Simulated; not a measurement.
**Angle-resolved view of monolayer Bi2Te3, strain -2 %**

How far below the vacuum do the levels of monolayer Bi2Te3, strain -2 % lie, and where along the normal do they sit? Spin–orbit coupling is left out of the bands unless a step names it.

Calculated with an electronic-structure code; DFT, PBEsol, plane-wave PAW, scalar-relativistic; PAW set soft_1.

### Step 1. Set-up

The cell holds 5 atoms: 3 Te and 2 Bi. Its edges and angles: a = 4.298 Å, b = 4.298 Å, c = 22.553 Å, α = 90.0°, β = 90.0°, γ = 120.0°. It derives from Bi2Te3. How the cell was made: sheets cut from a layered crystal; 1 sheet; biaxial strain (%): -2. Regions: L1, 1 atom (1 Te); L2, 1 atom (1 Bi); L3, 1 atom (1 Te); rest, 2 atoms (1 Bi and 1 Te). Vacuum lies along c.

### Step 2. Relaxation

Levels and vacuum steps follow bond lengths, so the atoms are relaxed first. A dispersion term is on.

input.yaml reads:

```yaml
crystal:
  lattice:
    - [4.29828, 0.0, 0.0]
    - [-2.14914, 3.7224196726, 0.0]
    - [0.0, 0.0, 22.5530903334]
  atoms:
    - { symbol: Te, position: [0.333333333, 0.666666667, 0.667451339] }
    - { symbol: Bi, position: [0.0, 0.0, 0.590148769] }
    - { symbol: Te, position: [0.666666667, 0.333333333, 0.5] }
    - { symbol: Bi, position: [0.333333333, 0.666666667, 0.409851231] }
    - { symbol: Te, position: [0.0, 0.0, 0.332548661] }
kpoints:
  mp_grid: { grid: [6, 6, 1] }
scf:
  occupations: { method: fermi_dirac, width: 0.02 }
  n_extra_bands: 8
hamiltonian:
  xc: pbesol
  pseudopotentials: { kind: paw, paw: { folder: soft_1 }, xc_functional: pbe }
  dispersion: d3bj
output:
  forces: true
  write_potential: true
  volumetric_format: []
relax:
  f_tol: 0.03
  max_steps: 45
```

Command:

```console
dft run input.yaml --threads 4 --pin off --max-ram 11264MiB --backend cpu --events-out ev --progress --plain --runs-dir out
```

Numbers of over 12 decimals in the logs are rounded to 6 here.

Log:

```text
scf.n_extra_bands = 8 over 39 filled bands (N_el = 78.0): the run solves 47 bands
Engine: dft, x86_64-unknown-linux-gnu
Pseudopotentials: kind: paw
Pseudopotential: Te, paw, valence charge 16, recommended cutoff 420 eV (normal), soft_1/Te.paw
Pseudopotential: Bi, paw, valence charge 15, recommended cutoff 420 eV (normal), soft_1/Bi.paw
Functional definition: PBEsol
  exchange = pbesol_x
  correlation = pbesol_c
Crystal: 5 atoms, lattice volume = 360.849 Å³
Basis set: ecut = 420 eV, 6993 PW (Γ), exchange–correlation on 60×60×320 points (8 copies of the dense FFT grid, shifted against one another)
Bands: 47, of which v1, the nominal top of the filled ones, is band 39 counted from 1 (38 counted from 0)
Symmetry: 12 space group operations
Space group: P-3m1 (ITA 164), of the structure as read, at distance tolerance 7.1e-5 Å
k-points: 7 of 36
Non-local potential: Te, projectors of the file, l = 0: 2, l = 1: 2, l = 2: 2, l = 3: 1
Non-local potential: Bi, projectors of the file, l = 0: 2, l = 1: 2, l = 2: 2, l = 3: 1
PAW form: soft (Blöchl's): semilocal exchange-correlation on the pseudo side does not see the compensation charge
PAW frozen core: Te, regenerated for the run's functional, and the local potential with it (the file was generated under x = pbe(κ = 0.804, μ = 0.219515), c = pbe(β = 0.066725))
PAW frozen core: Bi, regenerated for the run's functional, and the local potential with it (the file was generated under x = pbe(κ = 0.804, μ = 0.219515), c = pbe(β = 0.066725))
PAW one-centre angular grid: Te, 590 points (default); XC on 64 Gauss nodes
PAW one-centre angular grid: Bi, 590 points (default); XC on 64 Gauss nodes
Initial density: superposition of atomic densities (neutral atoms: chi_scale 0, normalization atom)
Initial wavefunctions: pseudopotential atomic-orbital guess
Functional: x = pbesol(κ = 0.804, μ = 0.123457), c = pbesol(β = 0.046)
iter 1 solved again at ethr=1.72e-3 eV; its pass at ethr=3.10e-3 eV (dr2=1.34e0 eV) is discarded
SCF iter   1: F=—  HF=-45196.681134 eV  |F-HF|=—  |Δ(HF+E_count)|=         —  Δρ=1.26e-2  dr2=1.31e0  ethr=1.72e-3  ⟨swp⟩=1.3  Hψ=2025  notcnv=0
preconditioner: auto → Resta (q_TF=auto, 2.114 Å⁻¹)  ε∞=2.5  [insulator: Δε(μ)=1.319 eV  Ē_g=8.519 eV  σ=0.020 eV  W_gap=1.00  n_scr=68 (ndim 8)  ℏωp=10.3 eV  f_vac=0.514  D(μ)=0.00/eV (n_scr^D=0)  ε∞_Penn≈2.5  vacuum switching on, ρ_ref=5.3e-3 e/Å³]
SCF iter   2: F=—  HF=-45196.437389 eV  |F-HF|=—  |Δ(HF+E_count)|=   2.44e-1  Δρ=5.80e-3  dr2=5.34e-1  ethr=1.68e-3  ⟨swp⟩=3.6  Hψ=544  notcnv=0  defer=1
SCF iter   3: F=—  HF=-45196.419877 eV  |F-HF|=—  |Δ(HF+E_count)|=   1.75e-2  Δρ=4.30e-3  dr2=4.12e-1  ethr=6.85e-4  ⟨swp⟩=3.1  Hψ=479  notcnv=0  defer=11
SCF iter   4: F=—  HF=-45196.377136 eV  |F-HF|=—  |Δ(HF+E_count)|=   4.27e-2  Δρ=1.60e-3  dr2=8.14e-3  ethr=5.28e-4  ⟨swp⟩=3.0  Hψ=413  notcnv=0  defer=11
SCF iter   5: F=—  HF=-45196.377571 eV  |F-HF|=—  |Δ(HF+E_count)|=   4.36e-4  Δρ=3.32e-4  dr2=7.07e-4  ethr=1.04e-5  ⟨swp⟩=3.0  Hψ=630  notcnv=0  defer=11
SCF iter   6: F=—  HF=-45196.377632 eV  |F-HF|=—  |Δ(HF+E_count)|=   6.04e-5  Δρ=8.23e-5  dr2=5.46e-5  ethr=9.07e-7  ⟨swp⟩=2.7  Hψ=497  notcnv=0  defer=11
SCF iter   7: F=-45196.377650 eV  HF=-45196.377647 eV  |F-HF|=2.59e-6  |Δ(HF+E_count)|=   1.55e-5  Δρ=2.23e-5  dr2=3.55e-6  ethr=2.88e-8  ⟨swp⟩=12.0  Hψ=2963  notcnv=0
SCF 1 converged in 7 iterations: F = -45196.377650 eV  dr2 = 3.55e-6
  greatest PAW one-centre occupation: 0.998 electrons in one spin orbital (limit 2), on the Te atom at site 4 (counted from 0), in its partial waves of l = 2
relax step   1: F+E_penalty+E_count = -45196.37764980 eV  Δ(F+E_penalty+E_count) = +0.000e0 eV  max|allowed force component| = 9.165e-2 eV/Å  Δτ_max = 0.0000 Å  (7 SCF iters, dr2 threshold 2.25e-5 eV, accepted)
Initial density: handed on by an earlier stage of this run
Initial wavefunctions: those handed on with the density
iter 1 solved again at ethr=9.93e-6 eV; its pass at ethr=3.10e-3 eV (dr2=7.74e-3 eV) is discarded
SCF iter   1: F=—  HF=-45196.376308 eV  |F-HF|=—  |Δ(HF+E_count)|=         —  Δρ=1.41e-3  dr2=7.76e-3  ethr=9.93e-6  ⟨swp⟩=2.0  Hψ=1202  notcnv=0  defer=13
preconditioner: auto → Resta (q_TF=auto, 2.114 Å⁻¹)  ε∞=2.5  [insulator: Δε(μ)=1.018 eV  Ē_g=8.511 eV  σ=0.020 eV  W_gap=1.00  n_scr=68 (ndim 8)  ℏωp=10.3 eV  f_vac=0.526  D(μ)=0.00/eV (n_scr^D=0)  ε∞_Penn≈2.5  vacuum switching on, ρ_ref=5.3e-3 e/Å³]
SCF iter   2: F=—  HF=-45196.375548 eV  |F-HF|=—  |Δ(HF+E_count)|=   7.60e-4  Δρ=8.63e-4  dr2=3.97e-3  ethr=9.93e-6  ⟨swp⟩=2.7  Hψ=424  notcnv=0  defer=13
SCF iter   3: F=—  HF=-45196.375733 eV  |F-HF|=—  |Δ(HF+E_count)|=   1.85e-4  Δρ=4.10e-4  dr2=4.62e-3  ethr=5.08e-6  ⟨swp⟩=2.6  Hψ=421  notcnv=0  defer=13
SCF iter   4: F=—  HF=-45196.375298 eV  |F-HF|=—  |Δ(HF+E_count)|=   4.35e-4  Δρ=1.29e-4  dr2=4.79e-5  ethr=5.08e-6  ⟨swp⟩=1.7  Hψ=344  notcnv=0  defer=13
SCF iter   5: F=—  HF=-45196.375102 eV  |F-HF|=—  |Δ(HF+E_count)|=   1.96e-4  Δρ=2.74e-5  dr2=2.63e-6  ethr=6.15e-8  ⟨swp⟩=2.0  Hψ=468  notcnv=0  defer=13
SCF iter   6: F=—  HF=-45196.375103 eV  |F-HF|=—  |Δ(HF+E_count)|=   9.44e-7  Δρ=4.15e-6  dr2=2.32e-7  ethr=3.37e-9  ⟨swp⟩=2.0  Hψ=435  notcnv=0  defer=13
SCF iter   7: F=-45196.375103 eV  HF=-45196.375103 eV  |F-HF|=5.16e-9  |Δ(HF+E_count)|=   5.07e-8  Δρ=1.50e-6  dr2=1.80e-8  ethr=1.28e-10  ⟨swp⟩=10.0  Hψ=2207  notcnv=0
SCF 2 converged in 7 iterations: F = -45196.375103 eV  dr2 = 1.80e-8
relax step   2: F+E_penalty+E_count = -45196.37510310 eV  Δ(F+E_penalty+E_count) = +2.547e-3 eV  max|allowed force component| = 1.219e-1 eV/Å  Δτ_max = 0.0791 Å  (7 SCF iters, rejected (line search))
SCF iter   1: F=—  HF=-45196.381411 eV  |F-HF|=—  |Δ(HF+E_count)|=         —  Δρ=8.22e-4  dr2=2.61e-3  ethr=3.37e-5  ⟨swp⟩=6.9  Hψ=948  notcnv=0  defer=13
preconditioner: auto → Resta (q_TF=auto, 2.114 Å⁻¹)  ε∞=2.5  [insulator: Δε(μ)=1.071 eV  Ē_g=8.454 eV  σ=0.020 eV  W_gap=1.00  n_scr=68 (ndim 8)  ℏωp=10.3 eV  f_vac=0.521  D(μ)=0.00/eV (n_scr^D=0)  ε∞_Penn≈2.5  vacuum switching on, ρ_ref=5.2e-3 e/Å³]
SCF iter   2: F=—  HF=-45196.381180 eV  |F-HF|=—  |Δ(HF+E_count)|=   2.31e-4  Δρ=5.04e-4  dr2=1.35e-3  ethr=3.34e-6  ⟨swp⟩=2.4  Hψ=504  notcnv=0  defer=13
SCF iter   3: F=—  HF=-45196.381255 eV  |F-HF|=—  |Δ(HF+E_count)|=   7.53e-5  Δρ=2.42e-4  dr2=1.69e-3  ethr=1.73e-6  ⟨swp⟩=2.0  Hψ=395  notcnv=0  defer=13
SCF iter   4: F=—  HF=-45196.381101 eV  |F-HF|=—  |Δ(HF+E_count)|=   1.54e-4  Δρ=7.49e-5  dr2=1.60e-5  ethr=1.73e-6  ⟨swp⟩=1.7  Hψ=338  notcnv=0  defer=13
SCF iter   5: F=—  HF=-45196.380927 eV  |F-HF|=—  |Δ(HF+E_count)|=   1.74e-4  Δρ=1.73e-5  dr2=1.08e-6  ethr=2.05e-8  ⟨swp⟩=2.0  Hψ=444  notcnv=0  defer=13
SCF iter   6: F=-45196.380927 eV  HF=-45196.380927 eV  |F-HF|=3.12e-8  |Δ(HF+E_count)|=   3.14e-7  Δρ=2.87e-6  dr2=9.61e-8  ethr=1.28e-10  ⟨swp⟩=8.7  Hψ=2509  notcnv=0
SCF 3 converged in 6 iterations: F = -45196.380927 eV  dr2 = 9.61e-8
relax step   3: F+E_penalty+E_count = -45196.38092710 eV  Δ(F+E_penalty+E_count) = -3.277e-3 eV  max|allowed force component| = 2.215e-3 eV/Å  Δτ_max = 0.0332 Å  (6 SCF iters, accepted)
NSCF: frozen V_eff on 7 k-points
the band table was solved once a step of the walk had ended and its energy, with any forces and stress, was formed, with the checks that follow a solve (1877 applications of the Hamiltonian). They found nothing against the state; the energy, forces and stress were not computed again (output.eigenvalues in the input reference)
WARN: The output density's exchange-correlation potential varies sharply where the density is thin. Do not read a vacuum level from v_tot or v_xc, or from such a field of the output density. On a cell that repeats whose density bears no net charge and no dipole along the vacuum's axis use v_es (v_loc + v_h of the components); under efield.dipole_correction with no amplitude use v_es + v_field, which holds any externa [...]
SCF converged after 6 iterations
Free energy (F): -45196.380927 eV
Harris-Foulkes:  -45196.380927 eV  (|F-HF|=3.12e-8)
Internal energy: -45196.380927 eV  (E = F + TS)
E sigma→0 (E₀):  -45196.380927 eV
Fermi energy:    1.705782 eV
--- Per-component energies (eV) ---
  E_band       = -1577.191542
  E_kinetic    = 1024.352230
  E_local      = -50754.619013  (includes V_loc(G=0)·N_el)
  E_nonlocal   = 1027.122738
  E_hartree    = 24735.843280
  E_xc         = -667.114498
  E_vxc        = -569.362144  (∫ρ·V_xc dr)
  E_paw        = -34796.992596  (= ΣΔE_a)
  E_vpaw       = -1776.317900  (= ΣTr[D̂ρ^β])
  E_aug_tail   = 0.000663  (compensation charges beyond the density's cutoff)
  E_ewald      = 14235.441139
  E_disp       = -1.718893  (pairwise vdW)
  E_core_change = 1.304022  (= ΣΔE_core)
  E_smearing   = -0.000000  (= −TS)
  E_closure    = -0.000000  (closes the sum)
  Σ components = -45196.380927   (vs F -45196.380927, Δ=0.00e0)
--- Forces (eV/Å), atoms counted from 1 ---
  atom   1  Te     0.00000000    -0.00000000    -0.00221526
  atom   2  Bi    -0.00000000     0.00000000    -0.00084756
  atom   3  Te     0.00000000     0.00000000     0.00000000
  atom   4  Bi    -0.00000000    -0.00000000     0.00084756
  atom   5  Te     0.00000000     0.00000000     0.00221526
  max |Σ_I F_I| component: 2.78e-17 eV/Å
--- Band table (eV; the first three rows and the last of 7) ---
  k-point 0: bands = [... 35 lower, 0.3442, 0.7436, 0.8732, 0.8732, 2.2230, 2.7846, 2.7846, 3.6407, ... 4 higher]
  k-point 1: bands = [... 35 lower, -0.0223, 0.7765, 0.9161, 1.1527, 2.6925, 3.1565, 3.2585, 4.0506, ... 4 higher]
  k-point 2: bands = [... 35 lower, -0.5162, 0.1361, 0.7046, 0.7227, 2.7618, 3.4409, 3.5527, 4.5215, ... 4 higher]
  k-point 6: bands = [... 35 lower, -1.2432, -0.0876, 0.6957, 0.6957, 3.0678, 3.7983, 3.7983, 5.1334, ... 4 higher]
--- Relaxed structure (3 steps of the walk, 2 accepted, 0 SCFs on fresh bases) ---
  F+E_penalty+E_count = -45196.38092710 eV   max|allowed force component| = 2.215e-3 eV/Å
  atoms:
    - { symbol: Te, position: [0.333333, 0.666667, 0.665981] }
    - { symbol: Bi, position: [-4.317828970557733e-17, -1.7023419709540433e-17, 0.589227] }
    - { symbol: Te, position: [0.666667, 0.333333, 0.5] }
    - { symbol: Bi, position: [0.333333, 0.666667, 0.410773] }
    - { symbol: Te, position: [-4.156945540409309e-17, -1.7023419709540433e-17, 0.334019] }
```

Elapsed: 2.2 s, on 4 threads of AMD EPYC 9B45 (Zen 5), shared host; peak memory 0.82 GiB.

The steps of the relaxation:

```tsv
step	energy less that of the first step (eV)	largest force component (eV/Å)
1	0.0000	0.0916
2	0.0025	0.1219
3	-0.0033	0.0022
```

Relaxation step 2 was tried and not accepted.

Forces are held to the 12 operations that the run works with; a distortion that breaks them can't arise in this run.

The atoms that moved most (Å):

```tsv
atom	dx	dy	dz	length
Te1	0.000	0.000	-0.033	0.033
Te5	0.000	0.000	0.033	0.033
Bi4	0.000	0.000	0.021	0.021
Bi2	0.000	0.000	-0.021	0.021
```

The relaxed structure:

```xyz
5
Lattice="4.2983 0.0000 0.0000 -2.1491 3.7224 0.0000 0.0000 0.0000 22.5531" Properties=species:S:1:pos:R:3
Te    0.0000    2.4816   15.0199
Bi    0.0000    0.0000   13.2889
Te    2.1491    1.2408   11.2765
Bi    0.0000    2.4816    9.2642
Te    0.0000    0.0000    7.5332
```

This step gave:

* free energy: -45196.3809 eV
* Fermi energy: 1.706 eV
* symmetry operations: 12
* gap on the k-mesh: 1.070 eV
* ionisation potential, upper face: 5.403 eV
* upper vacuum level less the lowest empty level (Kohn–Sham affinity): 4.333 eV
* ionisation potential, lower face: 5.403 eV

The relaxation ends 0.7 meV an atom lower, with a largest force component of 0.0022 eV/Å.

[end of part 1 of 2]

[Logs are printed without paths, hosts, clocks, repeated set-up lines and the standing remarks that a program may print on its own settings, such as how far it seeks lower states.]

[Hosts, paths, dates, database ids (printed as entryN), source tags and the programs' standing remarks are cut or masked in the printed files.]

[Maps of the electrostatic potential energy from the program leave out the sawtooth potential of an applied field or a dipole correction, so their vacuum need not be flat; work functions include it.]
